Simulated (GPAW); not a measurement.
# A GW run on PbI2 (P-3m1) in GPAW, with inputs changed

What do changed inputs do to GW on PbI2 (P-3m1)?

Method: PBE and many-body steps on it, plane waves, in GPAW 26.7.0.

## 1. The structure

Symmetry: P-3m1, No. 164, trigonal system. The conventional cell has a = 4.555 Å, b = 4.555 Å, c = 6.977 Å, α = 90.00°, β = 90.00°, γ = 120.00°. Nearest to Pb lie 6 I at 3.21 Å. Nearest to I lie 3 Pb at 3.21 Å. Farther neighbours and most contacts between anions are not listed.

Structure file:

```xyz
3
Lattice="4.5550 0.0000 0.0000 -2.2775 3.9447 0.0000 0.0000 0.0000 6.9770" Properties=species:S:1:pos:R:3 pbc="T T T"
Pb    0.0000    0.0000    0.0000
I     0.0000    2.6298    1.8489
I     2.2775    1.3149    5.1281
```

The cell and positions come from the Crystallography Open Database and are kept as given unless a step says otherwise. Spin-orbit coupling is left out unless a step names it.

## 2. Base

This step: GPAW 26.7.0; G0W0 on PBE, plane waves, PAW.

G0W0 replaces the xc potential by the self-energy, built once from these orbitals. Only a window of levels is corrected, while the sums run over the empty bands that the input names.

The input, run.py:

```python
import json
import numpy as np
from gpaw.mpi import world
from gpaw.response.g0w0 import G0W0

gw = G0W0('full.gpw',
    filename='gw',
    kpts=[0, 2],
    bands=(12, 16),
    ecut=100,
    nbands=284,
    integrate_gamma='WS',
    mpa={'npoles': 4, 'wrange': [0, 40], 'varpi': 20.0, 'eta0': 0.01, 'eta_rest': 1.0, 'alpha': 1})
gw.calculate()
res = {mode: {k: v for k, v in r.items() if k != 'sigma_eskwn'}
       for mode, r in gw.all_results.items()}

if world.rank == 0:
    with open('result.json', 'w') as f:
        json.dump(res, f, default=lambda x: x.tolist())
```

On the command line:

```
mpirun -n 4 gpaw python run.py
```

Numbers of over 12 decimals in the logs are rounded to 6 here.

Log:

```text
Using integrator: PointIntegrator
FrequencyGridDescriptor(from 0.000+0.010j to 40.000+20.000j eV, 8 points)
Nonperiodic BCs:  [False False False]
Using integrator: PointIntegrator
FrequencyGridDescriptor(from 0.000+0.010j to 40.000+20.000j eV, 8 points)
Nonperiodic BCs:  [False False False]
  ___  _ _ _
 |   || | | |
 | | || | | |
 |__ ||_____|
 |___|

BZ k-points: Symmetries present (total): 12

  [... matrices ...]
36 k-points: 3 x 3 x 4 Monkhorst-Pack grid + [0.000000,0.000000,1/8]
10 k-points in the irreducible part of the Brillouin zone
       k-points in crystal coordinates                weights
   0:     0.00000000    0.00000000    0.00000000          1/36
   1:     0.00000000    0.00000000    0.25000000          2/36
   2:     0.00000000    0.00000000    0.50000000          1/36
   3:     0.33333333    0.00000000   -0.25000000          6/36
   4:     0.33333333    0.00000000    0.00000000          6/36
   5:     0.33333333    0.00000000    0.25000000          6/36
   6:     0.33333333    0.00000000    0.50000000          6/36
   7:     0.33333333    0.33333333    0.00000000          2/36
   8:     0.33333333    0.33333333    0.25000000          4/36
   9:     0.33333333    0.33333333    0.50000000          2/36

Distributing spins, k-points and bands (1 x 2 x 4) over 4 processes
Number of blocks: 1

Quasi particle states:
k-points (IBZ indices): [0, 2]
Band range: (12, 16)
  [... matrices ...]
Computational parameters:
Plane wave cut-off: 100 eV
Number of bands: 284
Coulomb cutoff: None
Broadening: 0.1 eV

fxc modes: GW
Kernel: RPA
Using multipole approximation:
  Number of poles: 4
  Energy range: Re(E[-1]) = 1.470 Hartree
  Imaginary range: Im(E[-1]) = 0.735 Hartree
  Imaginary shift: Im(E[1]) = 0.037 Hartree
  Imaginary Origin shift: Im(E[0])= 0.000 Hartree
Summing all q:

Calculating screened Coulomb potential
No Coulomb truncation
FrequencyGridDescriptor(from 0.000+0.010j to 40.000+20.000j eV, 8 points)
Removing empty qpoint cache files...

Calculating chi0 body with:
    Ground state adapter containing:
    Number of spins: 1
    Number of kpoints: 36
    Number of irreducible kpoints: 10
    Number of completely occupied states: 14
    Number of partially occupied states: 14
    Occupied states memory: 4.306640625 M / cpu

    Linear response parametrization:
    q_c: [0.0, 0.0, 0.0]
    Number of frequency points: 8
    Planewave cutoff: 100.0
    Number of bands: 284
    Number of planewaves: 299
    Broadening (eta): 1e-06
    comm.size: 4
    kncomm.size: 4
    blockcomm.size: 1

    Memory estimate of potentially large arrays:
        chi0_wGG: 10.913208 M / cpu
Integrating chi0 body.

Symmetries of q_c:
    Direct symmetries (Uq -> q): 12
    Indirect symmetries (TUq -> q): 0
In total 12 allowed symmetries.

  [... matrices ...]
10 groups of equivalent kpoints. 72.222222% reduction.

Integral kind: response function
Integrating chi0 head and wings.

Symmetries of q_c:
    Direct symmetries (Uq -> q): 12
    Indirect symmetries (TUq -> q): 0
In total 12 allowed symmetries.

  [... matrices ...]
10 groups of equivalent kpoints. 72.222222% reduction.

Integral kind: response function wings

Calculating chi0 body with:
    Ground state adapter containing:
    Number of spins: 1
    Number of kpoints: 36
    Number of irreducible kpoints: 10
    Number of completely occupied states: 14
    Number of partially occupied states: 14
    Occupied states memory: 4.306640625 M / cpu

[... the further q-points ...]

Results:
f:      Occupation numbers
eps:     KS-eigenvalues [eV]
vxc:     KS vxc [eV]
exx:     Exact exchange [eV]
sigma:   Self-energies [eV]
dsigma:  Self-energy derivatives
Z:       Renormalization factors
qp:      QP-energies [eV]

k-point 0 (0): (0.000, 0.000, 0.000)                GW
band       f     eps     vxc     exx   sigma  dsigma       Z      qp
                                                                   GW
  12   1.000   1.761 -14.513 -17.400   1.852  -0.328   0.753   0.982
  13   1.000   1.986 -14.620 -17.270   1.733  -0.329   0.753   1.296
  14   0.000   5.152 -11.101  -7.428  -3.287  -0.262   0.792   5.458
  15   0.000   6.051 -12.349  -8.498  -3.381  -0.280   0.781   6.418

k-point 1 (2): (0.000, 0.000, 0.500)                GW
band       f     eps     vxc     exx   sigma  dsigma       Z      qp
                                                                   GW
  12   1.000   1.938 -14.719 -17.517   1.790  -0.323   0.756   1.176
  13   1.000   2.718 -15.313 -17.194   1.128  -0.297   0.771   2.138
  14   0.000   4.914 -10.973  -7.319  -3.274  -0.256   0.796   5.216
  15   0.000   5.860 -12.015  -8.258  -3.320  -0.274   0.785   6.204
```

Elapsed: 4.6 min, on 4 MPI ranks of Intel Xeon Platinum 8375C at 2.90GHz (Ice Lake), shared host; peak memory 1.8 GiB; 18 min of CPU time.

This step gave:

- G0W0 gap on the points computed: 3.078 eV
- least direct G0W0 gap on the computed points: 3.078 eV
- Z at the valence top: 0.7708
- Z at the conduction bottom: 0.7962
- starting gap on the mesh: 2.196 eV
- k of the valence top: 0, 0, 0.5
- k of the conduction bottom: 0, 0, 0.5

The gap on the mesh goes from 2.20 eV to 3.08 eV, a correction of +0.88 eV.

## 3. Number of poles

run.py: that of step 2 with these lines changed.

```diff
@@ -12,3 +12,3 @@
     integrate_gamma='WS',
-    mpa={'npoles': 4, 'wrange': [0, 40], 'varpi': 20.0, 'eta0': 0.01, 'eta_rest': 1.0, 'alpha': 1})
+    mpa={'npoles': 6, 'wrange': [0, 60], 'varpi': 20.0, 'eta0': 0.01, 'eta_rest': 1.0, 'alpha': 1})
 gw.calculate()
```

On the command line:

```
mpirun -n 4 gpaw python run.py
```

Log:

```text
Using integrator: PointIntegrator
FrequencyGridDescriptor(from 0.000+0.010j to 60.000+20.000j eV, 12 points)
Nonperiodic BCs:  [False False False]
Using integrator: PointIntegrator
FrequencyGridDescriptor(from 0.000+0.010j to 60.000+20.000j eV, 12 points)
Nonperiodic BCs:  [False False False]
  ___  _ _ _
 |   || | | |
 | | || | | |
 |__ ||_____|
 |___|

BZ k-points: Symmetries present (total): 12

  [... matrices ...]
36 k-points: 3 x 3 x 4 Monkhorst-Pack grid + [0.000000,0.000000,1/8]
10 k-points in the irreducible part of the Brillouin zone
       k-points in crystal coordinates                weights
   0:     0.00000000    0.00000000    0.00000000          1/36
   1:     0.00000000    0.00000000    0.25000000          2/36
   2:     0.00000000    0.00000000    0.50000000          1/36
[...]
8:     0.33333333    0.33333333    0.25000000          4/36
   9:     0.33333333    0.33333333    0.50000000          2/36

Distributing spins, k-points and bands (1 x 2 x 4) over 4 processes
Number of blocks: 1

Quasi particle states:
k-points (IBZ indices): [0, 2]
Band range: (12, 16)
  [... matrices ...]
Computational parameters:
Plane wave cut-off: 100 eV
Number of bands: 284
Coulomb cutoff: None
Broadening: 0.1 eV

fxc modes: GW
Kernel: RPA
Using multipole approximation:
  Number of poles: 6
  Energy range: Re(E[-1]) = 2.205 Hartree
  Imaginary range: Im(E[-1]) = 0.735 Hartree
  Imaginary shift: Im(E[1]) = 0.037 Hartree
  Imaginary Origin shift: Im(E[0])= 0.000 Hartree
Summing all q:

Calculating screened Coulomb potential
No Coulomb truncation
FrequencyGridDescriptor(from 0.000+0.010j to 60.000+20.000j eV, 12 points)
Removing empty qpoint cache files...

Calculating chi0 body with:
    Ground state adapter containing:
    Number of spins: 1
[...]
q_c: [0.0, 0.0, 0.0]
    Number of frequency points: 12
    Planewave cutoff: 100.0
    Number of bands: 284
    Number of planewaves: 299
    Broadening (eta): 1e-06
    comm.size: 4
    kncomm.size: 4
    blockcomm.size: 1

    Memory estimate of potentially large arrays:
        chi0_wGG: 16.369812 M / cpu
Integrating chi0 body.

Symmetries of q_c:
    Direct symmetries (Uq -> q): 12
    Indirect symmetries (TUq -> q): 0
In total 12 allowed symmetries.

  [... matrices ...]
10 groups of equivalent kpoints. 72.222222% reduction.

Integral kind: response function
Integrating chi0 head and wings.

Symmetries of q_c:
    Direct symmetries (Uq -> q): 12
    Indirect symmetries (TUq -> q): 0
In total 12 allowed symmetries.

  [... matrices ...]
10 groups of equivalent kpoints. 72.222222% reduction.

Integral kind: response function wings

Calculating chi0 body with:
    Ground state adapter containing:
    Number of spins: 1
    Number of kpoints: 36
    Number of irreducible kpoints: 10
    Number of completely occupied states: 14
    Number of partially occupied states: 14
    Occupied states memory: 4.306640625 M / cpu

[... the further q-points ...]

Results:
f:      Occupation numbers
eps:     KS-eigenvalues [eV]
vxc:     KS vxc [eV]
exx:     Exact exchange [eV]
sigma:   Self-energies [eV]
dsigma:  Self-energy derivatives
Z:       Renormalization factors
qp:      QP-energies [eV]

k-point 0 (0): (0.000, 0.000, 0.000)                GW
band       f     eps     vxc     exx   sigma  dsigma       Z      qp
                                                                   GW
  12   1.000   1.761 -14.513 -17.400   1.873  -0.333   0.750   1.000
  13   1.000   1.986 -14.620 -17.270   1.751  -0.333   0.750   1.311
  14   0.000   5.152 -11.101  -7.428  -3.313  -0.264   0.791   5.437
[...]
k-point 1 (2): (0.000, 0.000, 0.500)                GW
band       f     eps     vxc     exx   sigma  dsigma       Z      qp
                                                                   GW
[...]
14   0.000   4.914 -10.973  -7.319  -3.301  -0.257   0.795   5.195
  15   0.000   5.860 -12.015  -8.258  -3.334  -0.274   0.785   6.192
```

Wall time 6.2 min (4 MPI ranks); peak memory 2.4 GiB.

Numbers from this step:

| Quantity | Value |
| --- | --- |
| G0W0 gap on the points computed | 3.057 eV |
| least direct G0W0 gap on the computed points | 3.057 eV |
| Z at the valence top | 0.7689 |
| Z at the conduction bottom | 0.7952 |
| starting gap on the mesh | 2.196 eV |
| k of the valence top | 0, 0, 0.5 |
| k of the conduction bottom | 0, 0, 0.5 |

Against G0W0 in GPAW (3×3×4 mesh, 284 bands, screening to 100 eV, multipole), the gap moves by −0.022 eV.

## 4. Side by side

Times are wall times on 4 MPI ranks of Intel Xeon Platinum 8375C at 2.90GHz (Ice Lake), shared host, good to a factor of about two.

| run | mesh | bands | screening cutoff (eV) | DFT gap (eV) | gap on the mesh (eV) | direct (eV) | time |
| --- | --- | --- | --- | --- | --- | --- | --- |
| base | 3×3×4 | 284 | 100 | 2.196 | 3.078 | 3.078 | 4.6 min |
| number of poles | 3×3×4 | 284 | 100 | 2.196 | 3.057 | 3.057 | 6.2 min |

## 5. Outcome

```
base            : 3.078 eV
number of poles : 3.057 eV
known limits    : not at the basis limit; no spin-orbit coupling; coarse k mesh
```

Number of poles: −0.022 eV against base. Bands and cutoff are finite, so the gap is not at the basis limit. The miss can reach some tenths of an eV and take either sign; the mesh is an error of its own. These stock PAW sets were not made for GW; the filled d or f shell of I lies in the frozen core, which bears on start and correction. In the G0W0 runs levels were corrected at 2 k points alone, so a gap called «on the mesh» is the least over those, and an edge elsewhere would be missed. The 3×3×4 mesh is coarse for this cell, which bears on the long-range parts of exchange and screening. Where an edge is built on 6p states of lead, bismuth or thallium, scalar-relativistic gaps usually stand too wide, by a few tenths to over one eV. The many-body steps are scalar-relativistic: spin-orbit coupling is not in them.

[Paths, hosts, dates, memory and timing lines, banners, echoed tables and standing remarks are left out of the program output.]

[Logs are printed without paths, hosts, clocks, repeated set-up lines and the standing remarks that a program may print on its own settings, such as how far it seeks lower states.]

[Runs of the session that timed out or met a known fault of the program may be left out.]

[Hosts, paths, dates, database ids (printed as entryN), source tags and the programs' standing remarks are cut or masked in the printed files.]
